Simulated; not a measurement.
# BP (F-43m): V_B, q = +1, part 2 of 2

One charge state (+1) of a vacancy in BP (F-43m), run in a cell of 54 host atoms with 1 B taken out.

Plane-wave PAW DFT, r2SCAN; relaxation and single points of a defect supercell at fixed charge in a uniform background.

So far: The structure; Geometry, r2SCAN.

**3. Levels and charges at this geometry**

Level of this step: plane-wave PAW DFT, r2SCAN; single point of a charged defect supercell on the structure relaxed with r2SCAN; PAW set soft_1.

This run also reports how far each state near the gap is spread, and the spin density at the nuclei.

qp1_M2.point/input.yaml reads:

```yaml
crystal:
  checkpoint: "../qp1_M2.relax.run"
  host: checkpoint
total_charge: 1
basis:
  ecutwfc: 500
  xc_grid: 2
hamiltonian:
  xc: r2scan
  pseudopotentials: { kind: paw, paw: { folder: soft_1 } }
kpoints:
  mp_grid: { grid: [2, 2, 2], shift: [0.5, 0.5, 0.5] }
magnetization:
  spin_polarized: true
  initial_magnetization: 2
  spin_locking: { lock_magnetization: hard }
scf:
  occupations: { method: fixed }
  max_iter: 80
output:
  forces: true
  eigenvalues: true
  charged_corrections:
    epsilon: 9.31
    static_epsilon: 9.42
    defect_position: [0.666667, 0.333333, 0.666667]
  eigenstates: { localisation: true }
  populations: true
  efg: {}
checkpoint:
  read: "../qp1_M2.relax.run"
  write: "../qp1_M2.point.run"
  compress: false
  write_wavefunctions: false
  write_every: 100000
```

The run is started by

```console
$ dft run input.yaml --threads 4 --pin off --max-ram 7536MiB --backend cpu --events-out ev --progress --plain --runs-dir out
```

Numbers of over 12 decimals in the logs are rounded to 6 here.

Log:

```text
[...]
crystal.checkpoint: the structure is that of <dir>, a `relax` run, at its step 5: its result, under r2scan at a charge of 1 e; 53 atoms read, 0 with a starting moment; crystal.structure_sha256 for this input is
[...]
Crystal: 53 atoms, lattice volume = 602.196 Å³
Basis set: ecut = 500 eV, 15353 PW (Γ), exchange–correlation on 144×144×144 points (8 copies of the dense FFT grid, shifted against one another)
Bands: 160, of which v1, the nominal top of the filled ones, is band 106 counted from 1 (105 counted from 0)
Symmetry: 1 space group operations
[...]
k-points: 4 of 8 (time reversal used)
[...]
Stability of the state it starts from, as read at its close in the collinear treatment: not read, because the mixer in use, unlike msr1, does not test its closes by its own steps (another_mixer); its run was given moments
Starting moments: Σ|m| = 2 μB on 53 of 53 sites; this step starts from the density that it was given
[...]
SCF iter   1: F=—  HF=-24598.746961 eV  |F-HF|=—  |Δ(HF+E_count)|=         —  Δρ=9.37e-7 (↑8.82e-7 ↓9.37e-7)  dr2=1.70e-8  dr2_τ=4.76e-11  dr2_m=3.78e-11  M=2.000 μB ∫|m|=2.139 μB  β_m=1.20  ethr=2.55e-11  ⟨swp⟩=3.5  Hψ=3004  notcnv=0
[...]
SCF iter   2: F=-24598.746961 eV  HF=-24598.746961 eV  |F-HF|=4.19e-9  |Δ(HF+E_count)|=   3.34e-9  Δρ=7.07e-7 (↑6.71e-7 ↓7.07e-7)  dr2=9.50e-9  dr2_τ=2.70e-11  dr2_m=1.48e-11  M=2.000 μB ∫|m|=2.139 μB  ethr=8.03e-12  ⟨swp⟩=2.1  Hψ=2161  notcnv=0
SCF 1 converged in 2 iterations: F = -24598.746961 eV  dr2 = 9.50e-9
[...]
this state was not tested for a lower state beside it, because the mixer in use, unlike msr1, does not test its closes by its own steps (another_mixer; see scf.mixing.algorithm and scf.lower_state_search)
SCF converged after 2 iterations
Magnetization: 2.0000 μB (107.0000 up, 105.0000 down)
Absolute magnetization: 2.1430 μB (∫|ρ↑−ρ↓|, with the PAW one-centre terms)
[...]
Per-site moments (μB) at R_I (Å): [(0.0012641, 0.796216), (0.013892, 0.794946), (0.000939247, 0.796498), [... 50 left out ...]
Free energy (F): -24598.746961 eV
[...]
Internal energy: -24598.746961 eV  (E = F + TS)
E sigma→0 (E₀):  -24598.746961 eV
Fermi energy:    9.687459 (↑ 10.073049, ↓ 9.118706) eV
[...]
--- Forces (eV/Å), atoms counted from 1 ---
  atom   1  B     -0.00018173     0.00034058     0.00070172
  atom   2  P      0.00165694     0.00188851    -0.00065410
  [... 2 atoms left out ...]
  atom   5  B      0.00014808     0.00152152    -0.00046895
  [... 3 atoms left out ...]
  atom   9  B     -0.00041035     0.00160325     0.00130439
  [... 1 atom left out ...]
  atom  11  B      0.00191012     0.00205932     0.00179517
  [... 10 atoms left out ...]
  atom  22  P      0.00060128    -0.00015172     0.00282734
  [... 1 atom left out ...]
  atom  24  P      0.00176947     0.00378310    -0.00588214
  atom  25  B     -0.00170435     0.00021489     0.00183995
  [... 2 atoms left out ...]
  atom  28  P      0.00058321     0.00018340     0.00448991
  [... 6 atoms left out ...]
  atom  35  B     -0.00172236     0.00036491    -0.00160546
  [... 4 atoms left out ...]
  atom  40  P     -0.00026159    -0.00351079    -0.00175224
  [... 9 atoms left out ...]
  atom  50  B      0.00171608     0.00207307    -0.00207797
  [... 3 atoms left out ...]
  max |Σ_I F_I| component: 1.62e-3 eV/Å
--- PAW observables at the nuclei: V_zz in 10²¹ V/m², potentials from the cell's mean, atoms counted from 1 ---
  [... 8 lines on atoms farther from the defect left out ...]
  atom   5  B  V_zz =    +0.432704   η = 0.2533   by run symmetry: allowed
            electrostatic potential = -326.384251 V   contact ρ = 485.179832 e/Å³   contact ρ_s (e/Å³): all electrons +0.049426, valence +0.051525
  [... 6 lines on atoms farther from the defect left out ...]
  atom   9  B  V_zz =    +0.502267   η = 0.2796   by run symmetry: allowed
[...]
atom  11  B  V_zz =    +0.338738   η = 0.2720   by run symmetry: allowed
[...]
atom  22  P  V_zz =    +2.204969   η = 0.1272   by run symmetry: allowed
[...]
atom  24  P  V_zz =    +6.132250   η = 0.0679   by run symmetry: allowed
[...]
atom  25  B  V_zz =    +0.488037   η = 0.2867   by run symmetry: allowed
[...]
atom  28  P  V_zz =    +5.030335   η = 0.0896   by run symmetry: allowed
[...]
atom  35  B  V_zz =    +0.397859   η = 0.2763   by run symmetry: allowed
[...]
atom  40  P  V_zz =    +6.953461   η = 0.0420   by run symmetry: allowed
[...]
atom  50  B  V_zz =    +0.345157   η = 0.2621   by run symmetry: allowed
[...]
--- Charged-cell corrections in eV (Makov–Payne, q = +1.000 e, ε = 9.310 of the electrons, 9.420 with the ions) ---
[...]
E_corr1          = +0.264504  (monopole, q²α_M/2εL)
  F Makov-Payne    = n/a  (the rows are of the electrons' constant alone; dft place-levels tells what screens the charge)
[...]
--- Band table (eV; the first three rows and the last of 8) ---
[...]
[... further k-points left out ...]
--- Löwdin populations: 53 sites ---
  site symbol       q [e]    m [muB]
     0      B      3.6626     0.0018
     1      P      4.2347     0.0318
  [... 2 atoms left out ...]
     4      B      3.6447     0.0078
  [... 3 atoms left out ...]
     8      B      3.6403    -0.0002
  [... 1 atom left out ...]
    10      B      3.6519     0.0277
  [... 10 atoms left out ...]
    21      P      4.4791     0.5479
  [... 1 atom left out ...]
    23      P      4.4153     0.2985
    24      B      3.6396    -0.0032
  [... 2 atoms left out ...]
    27      P      4.4300     0.3782
  [... 6 atoms left out ...]
    34      B      3.6434     0.0008
  [... 4 atoms left out ...]
    39      P      4.4019     0.2384
  [... 9 atoms left out ...]
    49      B      3.6462     0.0065
  [... 3 atoms left out ...]
  spilling = 0.008565 (of n_electrons = 212.000000)
```

The job ended after 53 s (4 threads of Arm Neoverse V1, shared host; peak memory 2.8 GiB; 3.5 min of CPU time).

From eigenstates.tsv, first k-point; energies on the run's zero. The participation number counts the atoms that a state is spread over, of 53; bands count from 0.

| spin | band | energy (eV) | occupation | participation | largest share on | share |
| --- | --- | --- | --- | --- | --- | --- |
| down | 99 | 8.096 | 1.00 | 46.4 | B35 | 0.03 |
| down | 100 | 8.348 | 1.00 | 45.2 | P42 | 0.03 |
| down | 101 | 8.354 | 1.00 | 44.9 | P30 | 0.03 |
| down | 102 | 8.468 | 1.00 | 43.9 | P47 | 0.04 |
| down | 103 | 9.111 | 1.00 | 42.0 | P40 | 0.04 |
| down | 104 | 9.119 | 1.00 | 42.5 | P28 | 0.04 |
| down | 105 | 10.196 | 0.00 | 6.4 | P22 | 0.37 |
| down | 106 | 10.568 | 0.00 | 9.6 | P40 | 0.24 |
| down | 107 | 10.649 | 0.00 | 8.6 | P28 | 0.29 |
| down | 108 | 11.614 | 0.00 | 51.1 | P40 | 0.03 |
| down | 109 | 11.620 | 0.00 | 51.3 | P28 | 0.03 |
| up | 101 | 8.311 | 1.00 | 44.1 | P30 | 0.04 |
| up | 102 | 8.362 | 1.00 | 39.3 | P22 | 0.05 |
| up | 103 | 8.989 | 1.00 | 36.6 | P28 | 0.08 |
| up | 104 | 9.010 | 1.00 | 37.3 | P40 | 0.07 |
| up | 105 | 9.332 | 1.00 | 9.0 | P22 | 0.30 |
| up | 106 | 10.073 | 1.00 | 12.7 | P28 | 0.22 |
| up | 107 | 10.153 | 0.00 | 12.1 | P40 | 0.22 |
| up | 108 | 11.571 | 0.00 | 51.8 | P12 | 0.03 |
| up | 109 | 11.574 | 0.00 | 51.8 | P53 | 0.03 |
| up | 110 | 11.580 | 0.00 | 51.8 | P8 | 0.03 |
| up | 111 | 11.897 | 0.00 | 49.3 | P42 | 0.03 |

Under r2SCAN at the first k-point of a 2×2×2 shifted mesh, the highest filled state is spin up, spread over 13 of 53 atoms, and the lowest empty one, 0.08 eV above it, is spin up, spread over 12 of 53 atoms.

Valence electrons by atom (Löwdin), nearest atoms first, with the excess over far atoms of the same element, which can also hold differences between inequivalent host sites (the log counts sites from 0):

| atom | distance from the centre (Å) | electrons | excess |
| --- | --- | --- | --- |
| P22 | 1.95 | 4.479 | 0.244 |
| P28 | 1.96 | 4.430 | 0.195 |
| P40 | 1.97 | 4.402 | 0.167 |
| P24 | 1.97 | 4.415 | 0.181 |
| B9 | 3.13 | 3.640 | -0.021 |
| B5 | 3.14 | 3.645 | -0.017 |
| B25 | 3.14 | 3.640 | -0.022 |
| B50 | 3.15 | 3.646 | -0.016 |

The largest moments in the atoms' spheres: P22 0.18, P28 0.13, P24 0.10, P40 0.08, P34 0.03, P20 0.03 μB.

Contact couplings A = (2/3) μ0 ge μB gN μN ρs / (2S h), for each element's most abundant magnetic isotope:

| atom | isotope | distance from the centre (Å) | contact spin density (e/Å³) | A (MHz) |
| --- | --- | --- | --- | --- |
| P22 | 31P | 1.95 | 3.15 | 422.7 |
| P28 | 31P | 1.96 | 2.15 | 288.1 |
| P24 | 31P | 1.97 | 1.79 | 239.6 |
| P40 | 31P | 1.97 | 1.50 | 201.3 |
| P34 | 31P | 4.87 | 0.608 | 81.5 |
| P20 | 31P | 4.87 | 0.579 | 77.7 |
| P4 | 31P | 4.87 | 0.557 | 74.7 |
| P32 | 31P | 4.87 | 0.530 | 71.1 |
| P16 | 31P | 4.87 | 0.521 | 69.9 |
| P2 | 31P | 4.87 | 0.508 | 68.2 |

From the caveats of place-levels on the r2SCAN run of this state at a 2×2×2 shifted mesh, each cut to its opening words:

- charge +1 (2 μB): it parts from the run at its places by a charge that spreads by about 1.4 Å along one vector (1.3 Å or more is wide), by its potential at epsilon 9.31, taken [...]
- charge +1 (2 μB): its alignment with the host at atomic sites is doubtful: the mean over the far sites moves by -0.1552 eV from their farther parts to their nearer, more than [...]
- charge +1 (2 μB): its moments are held at its close (magnetization.spin_locking), by a field of 0.149 eV a Bohr magneton, and its energy and levels are of the state that this [...]
- charge +1 (2 μB): filled levels lie above empty ones at the fixed electron count
- charge +1 (2 μB): flagged: stability check not made

**4. Outcome**

```
charge                                                                 : +1
total moment                                                           : 2.00 μB, locked in the input
energy over the lowest state of this charge, uncorrected               : 0.49 eV
energy gained in the first finished relaxation of this state as set up : 1.27 eV, from the randomly displaced start
largest displacement from the ideal sites                              : 0.03 Å
atoms nearest to the centre                                            : P 1.95, P 1.96, P 1.97, P 1.97, B 3.13, B 3.14, B 3.14, B 3.15, B 3.15, B 3.15, B 3.15, B 3.15, B 3.15, B 3.15 Å
correction by place-levels, image charge and alignment (r2SCAN)        : -0.07 eV
highest filled state at the first k-point                              : spin up, spread over 13 of 53 atoms
lowest empty state at the first k-point                                : 0.08 eV above it, spin up, spread over 12 of 53 atoms
largest contact hyperfine coupling                                     : 423 MHz (31P, P22)
```

**Reading.** At charge +1 the cell relaxes by 1.27 eV from its start (a figure that depends in part on that start) in its first finished relaxation; after the last one (r2SCAN) atoms stand up to 0.03 Å from the ideal sites; at the first k-point the highest filled state is spread over 13 of 53 atoms and the lowest empty one lies 0.08 eV above it. place-levels (r2SCAN) holds charge +1 at 0 μB (lowest) and 2 μB (0.50 eV over the lowest), and puts (+1/0) at 0.21 eV above the valence top, with a gap of 1.34 eV. Another run of this charge, with another spin or start, lies 0.49 eV lower under r2SCAN at a 2×2×2 shifted mesh, so this is not the ground state. The energy fell by 1.274 eV from the randomly displaced start; against the sites as typed, P40 ends farthest off, by 0.03 Å, once the mean shift is taken out. Keep in mind: r2SCAN makes the gap too small and tends to spread out bound carriers.

[Logs are printed without paths, hosts, clocks, repeated set-up lines and the standing remarks that a program may print on its own settings, such as how far it seeks lower states.]

[Hosts, paths, dates, database ids (printed as entryN), source tags and the programs' standing remarks are cut or masked in the printed files.]

[A defect's name tells the site on which it was built; relaxed atoms can leave that site.]

[For some hosts the program warned that the k-mesh of the response run may be too coarse for force constants and the static dielectric constant; such warnings are not shown here.]
